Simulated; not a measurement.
# Charge state +1 of V_O-V_Mg in MgO (Fm-3m), part 2 of 2

How does the lattice of MgO (Fm-3m) respond to V_O-V_Mg at charge +1, and which states lie at the filling edge? The model is a cell of 54 host atoms with 1 O and 1 Mg taken out.

Plane-wave PAW DFT, r2SCAN; relaxation and single points of a defect supercell at fixed charge in a uniform background.

So far: Set-up; Relaxation, r2SCAN.

## 2. Relaxation, r2SCAN (continued)

Level of this step: plane-wave PAW DFT, r2SCAN; relaxation of all atoms of a defect supercell at fixed charge in a uniform background; PAW set soft_1.

The steps of the relaxation:

```
step  energy less that of the first step (eV)  largest force component (eV/Å)
   1                                   0.0000                          3.3463
   2                                  -2.5372                          0.7865
   3                                  -3.0952                          0.4045
   4                                  -3.1473                          0.1459
   5                                  -3.1518                          0.0823
   6                                  -3.1524                          0.0976
   7                                  -3.1519                          0.0887
   8                                  -3.1562                          0.0200
```

Relaxation step 7 was tried and not accepted.

The atoms that moved most (Å, from the sites as typed, ahead of the random displacement, the mean shift of all atoms taken out):

```
atom      dx      dy      dz  length
Mg28   0.048   0.000  -0.180   0.186
Mg32   0.044  -0.180   0.000   0.185
Mg45   0.034   0.178  -0.001   0.181
Mg49   0.030   0.000   0.176   0.178
Mg43  -0.148   0.002   0.002   0.148
 O12  -0.029  -0.002  -0.127   0.130
 O16  -0.030  -0.126   0.002   0.130
 O29  -0.025   0.123   0.006   0.125
```

The largest force component ends at 0.0200 eV/Å, within the tolerance of 0.02 eV/Å. The energy fell by 3.16 eV, counted from the randomly displaced start.

Neighbours of the ideal centre at the end:

```
atom  distance (Å)
 O29         2.445
 O33         2.447
 O12         2.456
 O16         2.460
Mg45         2.491
Mg49         2.496
Mg28         2.496
Mg32         2.503
```

## 3. Single point on the relaxed structure

The relaxed structure is kept and the sampling changed to a 2×2×2 shifted mesh. This run also reports how far each state near the gap is spread, and the spin density at the nuclei.

The sampling is now a 2×2×2 shifted mesh.

qp1_M1.point/input.yaml reads:

```yaml
crystal:
  checkpoint: "../qp1_M1.relax.run"
  host: checkpoint
total_charge: 1
basis:
  ecutwfc: 500
  xc_grid: 2
hamiltonian:
  xc: r2scan
  pseudopotentials: { kind: paw, paw: { folder: soft_1 } }
kpoints:
  mp_grid: { grid: [2, 2, 2], shift: [0.5, 0.5, 0.5] }
magnetization:
  spin_polarized: true
  initial_magnetization: 1
  spin_locking: { lock_magnetization: hard }
scf:
  occupations: { method: fermi_dirac, width: 0.01 }
  max_iter: 80
output:
  forces: true
  eigenvalues: true
  charged_corrections:
    epsilon: 3.24
    static_epsilon: 10.37
    defect_position: [0.416667, 0.583333, 0.583333]
  eigenstates: { localisation: true }
  populations: true
  efg: {}
  band_densities: [{ bands: [v1, v1] }, { bands: [c1, c1] }]
  write_density: true
  write_potential: true
  volumetric_format: npy
  elf: true
checkpoint:
  read: "../qp1_M1.relax.run"
  write: "../qp1_M1.point.run"
  compress: false
  write_wavefunctions: false
  write_every: 100000
```

Started as:

```sh
> dft run input.yaml --threads 4 --pin off --max-ram 7536MiB --backend cpu --events-out ev --progress --plain --runs-dir out
```

Numbers of over 12 decimals in the logs are rounded to 6 here.

The log of the run:

```text
[...]
crystal.checkpoint: the structure is that of <dir>, a `relax` run, at its step 8: its result, under r2scan at a charge of 1 e; 52 atoms read, 0 with a starting moment; crystal.structure_sha256 for this input is
[...]
Crystal: 52 atoms, lattice volume = 502.776 Å³
Basis set: ecut = 500 eV, 12675 PW (Γ), exchange–correlation on 144×144×144 points (8 copies of the dense FFT grid, shifted against one another)
Bands: 260, of which v1, the nominal top of the filled ones, is band 208 counted from 1 (207 counted from 0)
Symmetry: 1 space group operations
[...]
k-points: 4 of 8 (time reversal used)
[...]
Stability of the state it starts from, as read at its close in the collinear treatment: not read, because the mixer in use, unlike msr1, does not test its closes by its own steps (another_mixer); its run was given moments
Starting moments: Σ|m| = 1 μB on 52 of 52 sites; this step starts from the density that it was given
[...]
SCF iter   1: F=—  HF=-64959.533034 eV  |F-HF|=—  |Δ(HF+E_count)|=         —  Δρ=8.67e-3 (↑1.04e-3 ↓8.67e-3)  dr2=5.57e-1  dr2_τ=8.15e-3  dr2_m=8.52e-2  M=1.000 μB ∫|m|=1.171 μB  β_m=1.20  ethr=1.33e-4  ⟨swp⟩=4.5  Hψ=11292  notcnv=0
[...]
spin=Collinear: Kerker preconditioning applied to the charge; magnetization (m = ρ↑ − ρ↓) channel mixes plain (no charge-response kernel on spin).
SCF iter   2: F=—  HF=-64959.512746 eV  |F-HF|=—  |Δ(HF+E_count)|=   2.03e-2  Δρ=4.38e-3 (↑3.00e-3 ↓4.38e-3)  dr2=4.87e-1  dr2_τ=9.10e-4  dr2_m=3.53e-3  M=1.000 μB ∫|m|=1.152 μB  β_m=1.20  ethr=1.33e-4  ⟨swp⟩=2.4  Hψ=3245  notcnv=0  κ⁻¹=1.0e0(r=1)
[...]
SCF iter  27: F=-64959.512677 eV  HF=-64959.512677 eV  |F-HF|=2.05e-8  |Δ(HF+E_count)|=   5.73e-9  Δρ=7.43e-7 (↑5.86e-7 ↓7.43e-7)  dr2=1.13e-8  dr2_τ=9.07e-11  dr2_m=3.48e-10  M=1.000 μB ∫|m|=1.139 μB  ethr=7.95e-12  ⟨swp⟩=8.5  Hψ=11136  notcnv=0
SCF 1 converged in 27 iterations: F = -64959.512677 eV  dr2 = 1.13e-8
[...]
this state was not tested for a lower state beside it, because the mixer in use, unlike msr1, does not test its closes by its own steps (another_mixer; see scf.mixing.algorithm and scf.lower_state_search)
SCF converged after 27 iterations
Magnetization: 1.0000 μB (208.0000 up, 207.0000 down)
Absolute magnetization: 1.1381 μB (∫|ρ↑−ρ↓|, with the PAW one-centre terms)
[...]
Per-site moments (μB) at R_I (Å): [(0.00112183, 0.844325), (0.021672, 0.863586), (0.000327931, 0.822781), [... 49 left out ...]
Free energy (F): -64959.512677 eV
[...]
Internal energy: -64959.509054 eV  (E = F + TS)
E sigma→0 (E₀):  -64959.510865 eV
Entropy (-TS):   -0.003623 eV (-0.070 meV/atom)
Fermi energy:    7.284434 (↑ 8.891468, ↓ 7.284434) eV
[...]
--- Forces (eV/Å), atoms counted from 1 ---
  atom   1  Mg    -0.07423239    -0.04010705    -0.11482506
  atom   2  O     -0.00888616    -0.03511656     0.01356736
  [... 9 atoms left out ...]
  atom  12  O     -0.02443091     0.04851757     0.09734155
  [... 3 atoms left out ...]
  atom  16  O      0.00881166     0.10081459    -0.00674196
  [... 11 atoms left out ...]
  atom  28  Mg    -0.09723657    -0.01038635     0.01944118
  atom  29  O     -0.00858662    -0.10273309    -0.11838419
  [... 2 atoms left out ...]
  atom  32  Mg    -0.07531505    -0.00508715     0.00027483
  atom  33  O     -0.00484836    -0.07702682    -0.07089672
  [... 10 atoms left out ...]
  atom  44  O     -0.00102547     0.01072161     0.00252592
  atom  45  Mg    -0.01218314     0.03300913     0.03118236
  [... 3 atoms left out ...]
  atom  49  Mg     0.00604846     0.01990395     0.06567068
  [... 1 atom left out ...]
  atom  51  Mg     0.00502433     0.05354248     0.03335574
  [... 1 atom left out ...]
  max |Σ_I F_I| component: 8.32e-3 eV/Å
--- PAW observables at the nuclei: V_zz in 10²¹ V/m², potentials from the cell's mean, atoms counted from 1 ---
  [... 22 lines on atoms farther from the defect left out ...]
  atom  12  O  V_zz =    +1.027148   η = 0.6847   by run symmetry: allowed
            electrostatic potential = -624.114404 V   contact ρ = 2153.784663 e/Å³   contact ρ_s (e/Å³): all electrons +0.055023, valence +0.159054
  [... 6 lines on atoms farther from the defect left out ...]
  atom  16  O  V_zz =    +0.957323   η = 0.8927   by run symmetry: allowed
[...]
atom  28  Mg V_zz =    +1.813475   η = 0.4808   by run symmetry: allowed
[...]
atom  29  O  V_zz =    -1.580059   η = 0.7607   by run symmetry: allowed
[...]
atom  32  Mg V_zz =    +1.820536   η = 0.4563   by run symmetry: allowed
[...]
atom  33  O  V_zz =    -1.801029   η = 0.8986   by run symmetry: allowed
[...]
atom  44  O  V_zz =    +1.922079   η = 0.7297   by run symmetry: allowed
[...]
atom  45  Mg V_zz =    +1.842047   η = 0.3001   by run symmetry: allowed
[...]
atom  49  Mg V_zz =    +1.863261   η = 0.2507   by run symmetry: allowed
[...]
atom  51  Mg V_zz =    -0.400668   η = 0.4876   by run symmetry: allowed
[...]
--- Charged-cell corrections in eV (Makov–Payne, q = +1.000 e, ε = 3.240 of the electrons, 10.370 with the ions) ---
[...]
E_corr1          = +0.807157  (monopole, q²α_M/2εL)
  F Makov-Payne    = n/a  (the rows are of the electrons' constant alone; dft place-levels tells what screens the charge)
[...]
--- Band table (eV; the first three rows and the last of 8) ---
[...]
[... further k-points left out ...]
--- Löwdin populations: 52 sites ---
  site symbol       q [e]    m [muB]
     0     Mg      8.4229    -0.0047
     1      O      7.4037     0.0237
  [... 9 atoms left out ...]
    11      O      7.3856     0.0668
  [... 3 atoms left out ...]
    15      O      7.3799     0.0751
  [... 11 atoms left out ...]
    27     Mg      8.4397    -0.0010
    28      O      7.3507     0.1213
  [... 2 atoms left out ...]
    31     Mg      8.4397    -0.0011
    32      O      7.3443     0.1311
  [... 10 atoms left out ...]
    43      O      7.4050     0.0033
    44     Mg      8.4392    -0.0015
  [... 3 atoms left out ...]
    48     Mg      8.4392    -0.0016
  [... 1 atom left out ...]
    50     Mg      8.4275    -0.0022
  [... 1 atom left out ...]
  spilling = 0.008423 (of n_electrons = 415.000000)
--- Band densities, each state counted as filled ---
  window                                       electrons  max residual (eV)  cut levels
  bands: [v1, v1]                    1.000000 + 1.000000             9.5e-6           0
  bands: [c1, c1]                    1.000000 + 1.000000             1.3e-4           0
```

The job ended after 5 min (4 threads of Arm Neoverse V1, shared host; peak memory 3.7 GiB).

Reading the cycles: dr2 is the Hartree energy of the density residual (eV), the measure of convergence; HF is the Harris–Foulkes estimate of the energy, which meets the free energy F at convergence.

Under r2SCAN at a 2×2×2 shifted mesh the largest force component on this structure is 0.20 eV/Å, so it isn't at rest in these settings.

From eigenstates.tsv, first k-point; energies on the run's zero. The participation number counts the atoms that a state is spread over, of 52; bands count from 0.

```
spin  band  energy (eV)  occupation  participation  largest share on  share
down   201        6.824        1.00           12.5               O46   0.17
down   202        6.851        1.00           22.1               O16   0.07
down   203        6.877        1.00           15.6               O46   0.11
down   204        7.014        1.00           13.9               O18   0.15
down   205        7.226        1.00            9.1               O16   0.20
down   206        7.279        0.64            8.1               O29   0.23
down   207        7.374        0.00            5.9               O18   0.37
down   208       10.680        0.00           11.8              Mg43   0.13
down   209       13.777        0.00           50.3              Mg43   0.03
down   210       14.988        0.00           30.8              Mg49   0.07
down   211       15.297        0.00           16.7              Mg45   0.10
  up   202        6.747        1.00           22.8               O16   0.08
  up   203        6.807        1.00           15.9               O50   0.16
  up   204        6.813        1.00           14.9               O46   0.17
  up   205        7.001        1.00           10.7               O33   0.14
  up   206        7.059        1.00           25.2               O46   0.08
  up   207        7.113        1.00           17.2               O12   0.12
  up   208       10.670        0.00           11.7              Mg43   0.13
  up   209       13.757        0.00           50.3              Mg43   0.03
  up   210       14.976        0.00           31.0              Mg49   0.07
  up   211       15.287        0.00           16.8              Mg45   0.10
  up   212       15.560        0.00           29.5              Mg43   0.09
```

Valence electrons by atom (Löwdin), nearest atoms first, with the excess over far atoms of the same element, which can also hold differences between inequivalent host sites (the log counts sites from 0):

```
atom  distance from the centre (Å)  electrons  excess
 O29                          2.45      7.351  -0.057
 O33                          2.45      7.344  -0.064
 O12                          2.46      7.386  -0.022
 O16                          2.46      7.380  -0.028
Mg45                          2.49      8.439   0.005
Mg49                          2.50      8.439   0.005
Mg28                          2.50      8.440   0.005
Mg32                          2.50      8.440   0.005
```

The largest moments in the atoms' spheres: O18 0.28, O33 0.12, O29 0.11, O16 0.07, O12 0.06, O48 0.06 μB.

Contact couplings A = (2/3) μ0 ge μB gN μN ρs / (2S h), for each element's most abundant magnetic isotope:

```
atom  isotope  distance from the centre (Å)  contact spin density (e/Å³)  A (MHz)
 O18      17O                          3.22                        0.309    -27.8
 O33      17O                          2.45                        0.118    -10.6
 O29      17O                          2.45                        0.108     -9.7
 O16      17O                          2.46                       0.0627     -5.6
 O12      17O                          2.46                       0.0550     -4.9
 O48      17O                          4.39                       0.0521     -4.7
 O40      17O                          4.38                       0.0455     -4.1
 Mg1     25Mg                          5.28                      -0.0741      3.0
Mg23     25Mg                          3.73                      -0.0564      2.3
Mg30     25Mg                          3.71                      -0.0560      2.3
```

Spin density in the ac plane at fractional y = 0.583, through the centre.

Ten even steps from '0' (-0.10 × 1e-2 e/Å³) to '9' (3.52 × 1e-2 e/Å³), each cell a mean:
```
0000000000000000000000000
0000000000000000000000000
0001000001210000000000000
0013200001473000001100000
0015510000498100000110000
0002320000146300000000000
0000110000012100000000000
0000000000000000000000000
0000000000000000000000000
0000000000000000000000000
0000000000000000000000000
0000000000000000000000000
0000000000000000000000000
0000000000000000000000000
0000000000000000000000000
0000000000000000000000000
0000000000000000000000000
0000000000000000000000000
0000000000000000000000000
0011000000000000000000000
0011100000000000000000000
0000000000000000000000000
0000000000000000000000000
0000000000000000000000000
```
Columns run along a (8.9 Å), rows up along c (8.9 Å).

Valence density in the ac plane at fractional y = 0.583, through the centre. It is the smooth field of the valence electrons, not physical close to the nuclei.

Ten even steps from '_' (0.0 e/Å³) to '@' (1.8 e/Å³), each cell a mean:
```
::==::__________..--::____________..::..__________
__......__________......__________......__________
..::--::..________..::--::..______..::--::..______
..::++++::________..::++++::..____..--****--..____
__::==**==..________..==**==::____..::**@@**::____
....::==--..__________::====::........--**++--....
++==........____________........==++....::::::....
++##::__________________________--##--__________..
..::..____________________________....____________
__......__________________________......__________
__::----..________________________..----::..______
__::++##++::______________________..==##**--..____
__..==@@@@==..____________________..--##@@++::____
....::++**==::..____________________..==**++::....
++::....::::......________________......::::::..::
++++..____..____....______________::::..__....__..
..::..____________....____________......__________
__......__________..::....________........________
..::----..________..====--..______..--==--..______
..::**##++..______..++%%##--..____..==%%##--..____
__::++@@%%--..____..--##@@++::____..--##@@++::____
....::++**==......__..--++==::........--++==::..__
++--..::::::....====......::....--++::..::::......
%%@@::__....__..++@@::__________::##==..________..
```
Columns run along a (8.9 Å), rows up along c (8.9 Å).

Electrostatic potential energy in the ac plane at fractional y = 0.583, through the centre. With pseudopotentials it is smooth inside the atoms' cores, unlike the true potential.

Ten even steps from '_' (-16 eV) to '@' (14 eV), each cell a mean:
```
--..::**##%%%%##++..::**##%%%%%%**==--++##%%%%%%##
##****##%%%%@@%%##****##%%%%%%%%%%######%%%%%%%%%%
%%%%##%%%%@@@@@@@@%%%%%%%%%%%%%%%%%%%%##%%%%@@%%%%
%%%%##**%%@@@@@@@@@@%%****%%%%%%%%%%%%++++%%%%%%%%
##%%##++##@@@@@@@@@@@@##++##%%######%%++::++%%####
--++####%%@@@@@@@@@@@@@@%%%%##**==++##%%****%%##++
__..++%%@@@@@@@@@@@@@@@@@@@@%%++____--##%%%%%%##--
____::##%%@@@@@@@@@@@@@@@@@@%%**::__..++%%@@@@%%++
++--==**%%@@@@@@@@@@@@@@@@@@@@%%**----++##%%@@%%##
%%######%%%%@@@@@@@@@@@@@@@@@@%%%%######%%%%%%%%%%
%%%%####%%%%%%%%%%@@@@@@@@@@%%%%%%%%%%##%%%%%%%%%%
%%%%**==**%%%%%%%%%%%%%%%%%%%%%%%%%%##==++%%%%%%%%
##%%##::::##%%######%%%%%%%%##########==..++%%####
==**##**++####**++**##%%%%%%##**++**####++**####==
__..**%%%%%%##++--==**##%%%%##**==::==##%%%%%%**::
____--##%%%%%%**--::++####%%%%##++::::++##%%%%##==
++--==**%%%%%%##**++++##%%%%%%%%##**==++##%%%%%%##
########%%%%%%%%%%######%%%%%%%%%%%%######%%%%%%%%
%%%%####%%%%%%%%%%%%##**%%@@@@%%@@%%%%**##%%%%%%%%
%%%%**==**%%%%%%%%%%##--==%%%%%%%%%%##--==##%%%%%%
##%%**::--##%%####%%%%==::**%%######%%==::**%%%%##
==**##**++####++==++####**####**====**##**##%%##++
__..++%%%%%%##==__..++##%%%%%%++..__--##%%%%%%##--
____::**%%%%%%++____..**%%%%%%##--____++##%%%%##==
```
Columns run along a (8.9 Å; values clipped at the 3rd and 97th percentile), rows up along c (8.9 Å).

From the caveats of place-levels on the r2SCAN run of this state at a 2×2×2 shifted mesh, each cut to its opening words:

- charge +1 (1 μB): it parts from the run at its places by a charge that spreads by about 1.7 Å along one vector (1.3 Å or more is wide), by its potential at epsilon 3.24, taken [...]
- charge +1 (1 μB): a band-filling correction moves a carrier to the host's band edge, which changes its energy by -0.029 eV
- charge +1 (1 μB): its alignment with the host at atomic sites is doubtful: the cell is too small to show whether the defect's potential has decayed: take a larger one
- charge +1 (1 μB): the far atoms show a dipole or second moment of the defect's charge, for which the correction takes or leaves out 2.564 eV: further moments aren't read, and [...]
- charge +1 (1 μB): flagged: stability check not made

## 4. What came out

```
charge                                                                 : +1
total moment                                                           : 1.00 μB, locked in the input
energy gained in the first finished relaxation of this state as set up : 3.16 eV, from the randomly displaced start
largest displacement from the ideal sites                              : 0.19 Å
atoms nearest to the centre                                            : O 2.45, O 2.45, O 2.46, O 2.46, Mg 2.49, Mg 2.50, Mg 2.50, Mg 2.50 Å
states at the filling edge                                             : filled in part
largest moment in an atom's sphere                                     : 0.28 μB on O18
```

**Reading.** At charge +1 the cell relaxes by 3.16 eV from its start (a figure that depends in part on that start) in its first finished relaxation; after the last one (r2SCAN) atoms stand up to 0.19 Å from the ideal sites. place-levels (r2SCAN) holds charge +1 at 1 μB, and puts (+1/0) at 0.00 eV (with band filling) above the valence top, with a gap of 5.68 eV. The energy fell by 3.156 eV from the randomly displaced start; against the sites as typed, Mg28 ends farthest off, by 0.19 Å, once the mean shift is taken out. Against a neutral run at the same places, place-levels reads the difference in charge as wide (1.68 Å where it is widest against the cell, wide from 1.26 Å); the carrier so read can be that of either run. Under r2SCAN at a 2×2×2 shifted mesh, some levels at the filling edge are filled in part, under a smearing of 0.01 eV. Under r2SCAN at a 2×2×2 shifted mesh, the place-levels run that reads this state adds a band-filling term of -0.03 eV, which it does where it finds carriers beyond a band edge of the host. Keep in mind: the images are only 8.9 Å apart; r2SCAN makes the gap too small and tends to spread out bound carriers; force components of up to 0.20 eV/Å remain in a run at the final settings.

[Logs are printed without paths, hosts, clocks, repeated set-up lines and the standing remarks that a program may print on its own settings, such as how far it seeks lower states.]

[Hosts, paths, dates, database ids (printed as entryN), source tags and the programs' standing remarks are cut or masked in the printed files.]

[A defect's name tells the site on which it was built; relaxed atoms can leave that site.]

[For some hosts the program warned that the k-mesh of the response run may be too coarse for force constants and the static dielectric constant; such warnings are not shown here.]
